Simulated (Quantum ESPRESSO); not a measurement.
# Monolayer H-WS2: surface electronic structure, part 11 of 14

Wanted: the bands by layer, the work function or ionisation potential, and valence spectra of monolayer H-WS2.

What experiments report for this system:
- Spin–orbit splitting, valence band splitting at K: 0.42 eV (k-resolved PEEM (microARPES), EDC fits; transferred single layer on hBN flake, annealed in UHV). “Imaging microscopic electronic contrasts at the interface of single-layer WS2 with oxide and boron nitride substrates”, 2019, arxiv:1903.10400.
- Band energy, valence band maximum at K above the local valence band maximum at Gamma: 0.2 eV (k-resolved PEEM (microARPES), EDC fits; transferred single layer; same offset found on SiO2, TiO2 and hBN; one value quoted for all three substrates (hBN, SiO2, TiO2); bands strongly broadened on the oxides). “Imaging microscopic electronic contrasts at the interface of single-layer WS2 with oxide and boron nitride substrates”, 2019, arxiv:1903.10400.
- Band energy, top valence band at Gamma, binding energy below Fermi level: 1.91 eV (nanoARPES, EDC fit; single-layer region of CVD island on bilayer graphene/SiC; 300 K; Additional peak between bilayer WS2 bands, attributed to a single-layer region; energy relative to Fermi level depends on substrate and doping). “Nanoscale patterning of quasiparticle band alignment”, 2019, arxiv:1903.05345.

Quantum ESPRESSO 7.5; DFT, PBEsol, plane waves, ultrasoft GBRV pseudopotentials, scalar-relativistic (the session's first sound run).

So far, gap on the k-mesh (eV): step 2 (the crystal that the slab is cut from) 1.45; step 3 (relaxation) 1.97; step 8 (with spin–orbit coupling: self-consistent run) 1.63; step 11 (before relaxation: self-consistent run) 1.77.

### 14. Constant-energy maps: self-consistent run

Analysers record intensity over the zone at fixed energy, so the same weights are taken on a square grid of wave vectors.

Contents of scf.in:

```
&control
  calculation = 'scf'
  prefix = 'pes'
  outdir = './tmp'
  pseudo_dir = './pp'
  tprnfor = .true.
/
&system
  ibrav = 0
  nat = 3
  ntyp = 2
  ecutwfc = 40.0
  ecutrho = 200.0
  occupations = 'smearing'
  nbnd = 21
  smearing = 'fd'
  degauss = 0.00147
/
&electrons
  conv_thr = 1.8e-08
  mixing_beta = 0.3
  electron_maxstep = 120
  mixing_mode = 'local-TF'
/
ATOMIC_SPECIES
S 32.0600 s_pbesol_v1.4.uspp.F.UPF
W 183.8400 w_pbesol_v1.2.uspp.F.UPF
CELL_PARAMETERS angstrom
 3.114855210 0.000000000 0.000000000
 -1.557427610 2.697543740 0.000000000
 0.000000000 0.000000000 18.118171630
ATOMIC_POSITIONS crystal
S 0.333333330 0.666666670 0.587019530
W 0.666666670 0.333333330 0.499998010
S 0.333333330 0.666666670 0.412976350
K_POINTS automatic
12 12 1 0 0 0
```

Launch:

```sh
OMP_NUM_THREADS=1 mpirun -n 4 pw.x -nk 4 -in scf.in > scf.out
```

The program printed:

```text
[banner, memory and clock lines left out]
Program PWSCF v.7.5 starts

          URL

     Message from routine setup:
     using ibrav=0 with symmetry is DISCOURAGED, use correct ibrav instead

     G-vector sticks info

     bravais-lattice index     =            0
     lattice parameter (alat)  =       5.8862  a.u.
     unit-cell volume          =    1027.3474 (a.u.)^3
     number of atoms/cell      =            3
     number of atomic types    =            2
     number of electrons       =        26.00
     number of Kohn-Sham states=           21
     kinetic-energy cutoff     =      40.0000  Ry
     charge density cutoff     =     200.0000  Ry
     scf convergence threshold =      1.8E-08
     mixing beta               =       0.3000
     number of iterations used =            8  local-TF  mixing
     Exchange-correlation= SLA  PW   PSX  PSC
                           (   1   4  10   8   0   0   0)

     celldm(1)=   5.886223  celldm(2)=   0.000000  celldm(3)=   0.000000
     celldm(4)=   0.000000  celldm(5)=   0.000000  celldm(6)=   0.000000

     crystal axes: (cart. coord. in units of alat)
               a(1) = (   1.000000   0.000000   0.000000 )
               a(2) = (  -0.500000   0.866025   0.000000 )
               a(3) = (   0.000000   0.000000   5.816698 )

     reciprocal axes: (cart. coord. in units 2 pi/alat)
               b(1) = (  1.000000  0.577350 -0.000000 )
               b(2) = (  0.000000  1.154701  0.000000 )
               b(3) = (  0.000000 -0.000000  0.171919 )

     PseudoPot. # 1 for S  read from file:
     ./pp/s_pbesol_v1.4.uspp.F.UPF
     Pseudo is Ultrasoft + core correction, Zval =  6.0
     Generated by new atomic code, or converted to UPF format
     Using radial grid of  907 points,  6 beta functions with:
                l(1) =   0
                l(2) =   0
                l(3) =   1
                l(4) =   1
                l(5) =   2
                l(6) =   2
     Q(r) pseudized with  8 coefficients,  rinner =    1.300   1.300   1.300
                                                       1.300   1.300

     PseudoPot. # 2 for W  read from file:
     ./pp/w_pbesol_v1.2.uspp.F.UPF
     Pseudo is Ultrasoft + core correction, Zval = 14.0
     Generated by new atomic code, or converted to UPF format
     Using radial grid of  923 points,  8 beta functions with:
                l(1) =   0
                l(2) =   0
                l(3) =   0
                l(4) =   1
                l(5) =   1
                l(6) =   2
                l(7) =   2
                l(8) =   3
     Q(r) pseudized with  6 coefficients,  rinner =    1.350   1.350   1.350
                                                       1.350   1.350   1.350
                                                       1.350

     atomic species   valence    mass     pseudopotential
     S                 6.00    32.06000     S ( 1.00)
     W                14.00   183.84000     W ( 1.00)

     12 Sym. Ops. (no inversion) found

   Cartesian axes

     site n.     atom                  positions (alat units)
         1        S      tau(   1) = (  -0.0000000   0.5773503   3.4145152  )
         2        W      tau(   2) = (   0.5000000   0.2886751   2.9083374  )
         3        S      tau(   3) = (  -0.0000000   0.5773503   2.4021587  )

     number of k points=    19  Fermi-Dirac smearing, width (Ry)=  0.0015
                       cart. coord. in units 2pi/alat
        k(    1) = (   0.0000000   0.0000000   0.0000000), wk =   0.0138889
        k(    2) = (   0.0000000   0.0962250   0.0000000), wk =   0.0833333
        k(    3) = (   0.0000000   0.1924501   0.0000000), wk =   0.0833333
        k(    4) = (   0.0000000   0.2886751   0.0000000), wk =   0.0833333
        k(    5) = (   0.0000000   0.3849002   0.0000000), wk =   0.0833333
        k(    6) = (   0.0000000   0.4811252   0.0000000), wk =   0.0833333
        k(    7) = (   0.0000000  -0.5773503   0.0000000), wk =   0.0416667
        k(    8) = (   0.0833333   0.1443376   0.0000000), wk =   0.0833333
        k(    9) = (   0.0833333   0.2405626   0.0000000), wk =   0.1666667
        k(   10) = (   0.0833333   0.3367877   0.0000000), wk =   0.1666667
        k(   11) = (   0.0833333   0.4330127   0.0000000), wk =   0.1666667
        k(   12) = (   0.0833333   0.5292377   0.0000000), wk =   0.1666667
        k(   13) = (   0.1666667   0.2886751   0.0000000), wk =   0.0833333
        k(   14) = (   0.1666667   0.3849002   0.0000000), wk =   0.1666667
        k(   15) = (   0.1666667   0.4811252   0.0000000), wk =   0.1666667
        k(   16) = (   0.1666667   0.5773503   0.0000000), wk =   0.0833333
        k(   17) = (   0.2500000   0.4330127   0.0000000), wk =   0.0833333
        k(   18) = (   0.2500000   0.5292377   0.0000000), wk =   0.1666667
        k(   19) = (   0.3333333   0.5773503   0.0000000), wk =   0.0277778

     Dense  grid:    48989 G-vectors     FFT dimensions: (  27,  27, 160)

     Smooth grid:    35135 G-vectors     FFT dimensions: (  24,  24, 144)

     Initial potential from superposition of free atoms

     starting charge      25.8996, renormalised to      26.0000

     negative rho (up, down):  6.458E-02 0.000E+00
     Starting wfcs are   21 randomized atomic wfcs

     per-process dynamical memory:    48.5 Mb

     Self-consistent Calculation

     iteration #  1     ecut=    40.00 Ry     beta= 0.30
     Davidson diagonalization with overlap
     ethr =  1.00E-02,  avg # of iterations =  6.8

     Threshold (ethr) on eigenvalues was too large:
     Diagonalizing with lowered threshold

     Davidson diagonalization with overlap
     ethr =  3.16E-04,  avg # of iterations =  4.1

     negative rho (up, down):  6.428E-02 0.000E+00

     total energy              =    -207.27777191 Ry
     estimated scf accuracy    <       0.09430434 Ry

     iteration #  2     ecut=    40.00 Ry     beta= 0.30
     Davidson diagonalization with overlap
     ethr =  3.63E-04,  avg # of iterations =  1.0

     negative rho (up, down):  6.523E-02 0.000E+00

     total energy              =    -207.25145902 Ry
     estimated scf accuracy    <       0.06172689 Ry

     iteration #  3     ecut=    40.00 Ry     beta= 0.30
     Davidson diagonalization with overlap
     ethr =  2.37E-04,  avg # of iterations =  2.2

     negative rho (up, down):  6.702E-02 0.000E+00

     total energy              =    -207.25947660 Ry
     estimated scf accuracy    <       0.01270154 Ry

     iteration #  4     ecut=    40.00 Ry     beta= 0.30
     Davidson diagonalization with overlap
     ethr =  4.89E-05,  avg # of iterations =  4.5

     negative rho (up, down):  6.804E-02 0.000E+00

     total energy              =    -207.25799792 Ry
     estimated scf accuracy    <       0.00803092 Ry

     iteration #  5     ecut=    40.00 Ry     beta= 0.30
     Davidson diagonalization with overlap
     ethr =  3.09E-05,  avg # of iterations =  4.0

     negative rho (up, down):  6.723E-02 0.000E+00

     total energy              =    -207.25849745 Ry
     estimated scf accuracy    <       0.00132597 Ry

     iteration #  6     ecut=    40.00 Ry     beta= 0.30
     Davidson diagonalization with overlap
     ethr =  5.10E-06,  avg # of iterations =  6.1

     negative rho (up, down):  6.723E-02 0.000E+00

     total energy              =    -207.25843559 Ry
     estimated scf accuracy    <       0.00067306 Ry

     iteration #  7     ecut=    40.00 Ry     beta= 0.30
     Davidson diagonalization with overlap
     ethr =  2.59E-06,  avg # of iterations =  3.9

     negative rho (up, down):  6.823E-02 0.000E+00

     total energy              =    -207.25842594 Ry
     estimated scf accuracy    <       0.00038050 Ry

     iteration #  8     ecut=    40.00 Ry     beta= 0.30
     Davidson diagonalization with overlap
     ethr =  1.46E-06,  avg # of iterations =  5.2

     negative rho (up, down):  6.792E-02 0.000E+00

     total energy              =    -207.25837702 Ry
     estimated scf accuracy    <       0.00029105 Ry

     iteration #  9     ecut=    40.00 Ry     beta= 0.30
     Davidson diagonalization with overlap
     ethr =  1.12E-06,  avg # of iterations =  1.5

     negative rho (up, down):  6.833E-02 0.000E+00

     total energy              =    -207.25848645 Ry
     estimated scf accuracy    <       0.00005337 Ry

     iteration # 10     ecut=    40.00 Ry     beta= 0.30
     Davidson diagonalization with overlap
     ethr =  2.05E-07,  avg # of iterations =  5.1

     negative rho (up, down):  6.809E-02 0.000E+00

     total energy              =    -207.25849060 Ry
     estimated scf accuracy    <       0.00000326 Ry

     iteration # 11     ecut=    40.00 Ry     beta= 0.30
     Davidson diagonalization with overlap
     ethr =  1.25E-08,  avg # of iterations =  3.9

     negative rho (up, down):  6.763E-02 0.000E+00

     total energy              =    -207.25849369 Ry
     estimated scf accuracy    <       0.00000205 Ry

     iteration # 12     ecut=    40.00 Ry     beta= 0.30
     Davidson diagonalization with overlap
     ethr =  7.88E-09,  avg # of iterations =  2.6

     negative rho (up, down):  6.770E-02 0.000E+00

     total energy              =    -207.25849395 Ry
     estimated scf accuracy    <       0.00000028 Ry

     iteration # 13     ecut=    40.00 Ry     beta= 0.30
     Davidson diagonalization with overlap
     ethr =  1.06E-09,  avg # of iterations =  2.2

     negative rho (up, down):  6.772E-02 0.000E+00

     End of self-consistent calculation

          k = 0.0000 0.0000 0.0000 (  4335 PWs)   bands (ev):

   -73.7496 -38.0506 -37.8149 -37.8149 -14.8621 -13.1678  -6.4797  -2.6544
    -2.6544  -2.1629  -1.3450  -1.3450  -0.1137   3.2105   3.2105   3.3565
     3.3565   5.0897   5.4727   5.7138   6.4007

          k = 0.0000 0.0962 0.0000 (  4333 PWs)   bands (ev):

   -73.7480 -38.0453 -37.8438 -37.8216 -14.7364 -13.1202  -6.3303  -2.9730
    -2.5299  -2.5115  -1.5425  -1.2200  -0.1502   3.0172   3.0952   3.2423
     3.4385   5.2782   5.6172   6.1233   6.6910

          k = 0.0000 0.1925 0.0000 (  4344 PWs)   bands (ev):

   -73.7438 -38.0311 -37.9225 -37.8397 -14.3778 -12.9848  -5.9295  -3.7051
    -3.1618  -2.1878  -1.9990  -1.2746  -0.3653   2.5067   3.0004   3.0939
     3.9518   5.7195   6.0372   6.6994   7.7129

          k = 0.0000 0.2887 0.0000 (  4370 PWs)   bands (ev):

   -73.7381 -38.0288 -38.0112 -37.8645 -13.8422 -12.7847  -5.5338  -4.3933
    -3.8840  -2.5008  -1.7260  -1.5827  -0.8442   2.4106   2.8313   3.4435
     4.4648   6.3715   6.6819   7.2032   8.1088

          k = 0.0000 0.3849 0.0000 (  4406 PWs)   bands (ev):

   -73.7324 -38.1332 -37.9916 -37.8893 -13.2294 -12.5627  -5.8257  -4.5705
    -4.4391  -2.9176  -1.8888  -1.3000  -1.1877   2.7376   2.8893   3.8972
     4.8159   6.8624   7.3301   7.4291   8.1700

          k = 0.0000 0.4811 0.0000 (  4396 PWs)   bands (ev):

   -73.7282 -38.2078 -37.9768 -37.9073 -12.7029 -12.3823  -6.3680  -5.0753
    -4.3942  -3.1863  -2.0706  -1.0395  -1.0384   3.1420   3.2645   4.1624
     4.9923   6.0434   7.5718   7.8259   8.9322

          k = 0.0000-0.5774 0.0000 (  4404 PWs)   bands (ev):

   -73.7266 -38.2353 -37.9714 -37.9138 -12.4852 -12.3115  -6.6009  -5.2624
    -4.4306  -3.2786  -2.1272  -0.9579  -0.8485   3.2975   3.6377   4.2193
     5.0428   5.3968   7.6885   8.0449   9.3440

          k = 0.0833 0.1443 0.0000 (  4334 PWs)   bands (ev):

   -73.7452 -38.0356 -37.8961 -37.8354 -14.4941 -13.0286  -6.0512  -3.4867
    -2.9365  -2.3092  -2.0115  -1.1028  -0.2730   2.6238   2.9910   3.0399
     3.8517   5.5833   5.9016   6.5750   7.4322

          k = 0.0833 0.2406 0.0000 (  4369 PWs)   bands (ev):

[...]
4.4100   6.1388   6.4463   7.1157   8.3269

          k = 0.0833 0.3368 0.0000 (  4383 PWs)   bands (ev):

[...]
4.8219   6.8863   7.1614   7.5838   8.1119

          k = 0.0833 0.4330 0.0000 (  4384 PWs)   bands (ev):

[...]
4.9212   6.7495   7.7496   7.7656   8.6061

          k = 0.0833 0.5292 0.0000 (  4402 PWs)   bands (ev):

[...]
4.7226   5.7292   8.1936   8.2539   9.3241

          k = 0.1667 0.2887 0.0000 (  4396 PWs)   bands (ev):

[...]
4.9026   6.8153   7.0960   7.7578   8.3463

          k = 0.1667 0.3849 0.0000 (  4394 PWs)   bands (ev):

[...]
5.1668   7.5133   7.7452   7.8766   8.5112

          k = 0.1667 0.4811 0.0000 (  4407 PWs)   bands (ev):

[...]
5.1764   6.5109   8.4265   8.6300   9.2911

          k = 0.1667 0.5774 0.0000 (  4424 PWs)   bands (ev):

   -73.7253 -38.2010 -37.9803 -37.9670 -12.3217 -12.2191  -6.1768  -5.5365
    -4.2888  -3.4024  -2.6710  -2.1158  -0.2872   2.9381   3.9503   3.9634
     5.1212   5.9015   8.8183   9.4918   9.5045

          k = 0.2500 0.4330 0.0000 (  4398 PWs)   bands (ev):

   -73.7266 -38.1578 -37.9945 -37.9714 -12.5233 -12.2801  -5.7663  -5.3326
    -4.0402  -3.5576  -3.2766  -1.8410  -0.4636   2.6465   3.5529   3.7701
     5.5028   7.0835   8.2284   8.6738   9.0047

          k = 0.2500 0.5292 0.0000 (  4411 PWs)   bands (ev):

   -73.7245 -38.1628 -38.0369 -37.9640 -12.2272 -12.1618  -5.7431  -5.7236
    -4.2179  -3.5440  -3.3709  -2.1775  -0.1126   2.5620   3.5112   4.1162
     5.7569   6.5234   7.9702   9.2943   9.9506

          k = 0.3333 0.5774 0.0000 (  4410 PWs)   bands (ev):

   -73.7238 -38.1287 -38.0884 -37.9615 -12.1202 -12.1100  -5.8879  -5.4153
    -4.5330  -3.7776  -3.2445  -2.3466   0.1469   2.2295   3.3668   4.3525
     6.0675   6.7321   7.3828   9.4532  10.7603

     the Fermi energy is     1.6733 ev

!    total energy              =    -207.25849403 Ry
     estimated scf accuracy    <       0.00000002 Ry
     smearing contrib. (-TS)   =      -0.00000000 Ry
     internal energy E=F+TS    =    -207.25849403 Ry

     The total energy is F=E-TS. E is the sum of the following terms:
     one-electron contribution =    -992.23015354 Ry
     hartree contribution      =     496.54218587 Ry
     xc contribution           =     -57.87907784 Ry
     ewald contribution        =     346.30855148 Ry

     convergence has been achieved in  13 iterations

     negative rho (up, down):  6.772E-02 0.000E+00

     Forces acting on atoms (cartesian axes, Ry/au):

     atom    1 type  1   force =     0.00000000    0.00000000    0.00258185
     atom    2 type  2   force =     0.00000000    0.00000000    0.00000000
     atom    3 type  1   force =     0.00000000    0.00000000   -0.00258185

     Total force =     0.003651     Total SCF correction =     0.000699
     SCF correction compared to forces is large: reduce conv_thr to get better values

     XML data file, charge density, pseudopotentials, collected wavefunctions

                                        0.00s GPU  (     322 calls)
```

Elapsed: 13 s, on 4 MPI ranks of Intel Xeon 6975P-C (Granite Rapids), shared host.

This step gave:

```yaml
free_energy: -2819.8955 eV
fermi_energy: 1.673 eV
gap_on_the_k_mesh: 1.967 eV
```

For the gap on the k-mesh, step 2 gave 1.45 eV; this run, with 3 atoms, gives 1.97 eV.

(Continued in part 12 of 14.)

[Logs are printed without paths, hosts, clocks, repeated set-up lines and the standing remarks that a program may print on its own settings, such as how far it seeks lower states.]

[Hosts, paths, dates, database ids (printed as entryN), source tags and the programs' standing remarks are cut or masked in the printed files.]

[Maps of the electrostatic potential energy from the unnamed code leave out the sawtooth potential of an applied field or a dipole correction, so their vacuum need not be flat; work functions include it.]
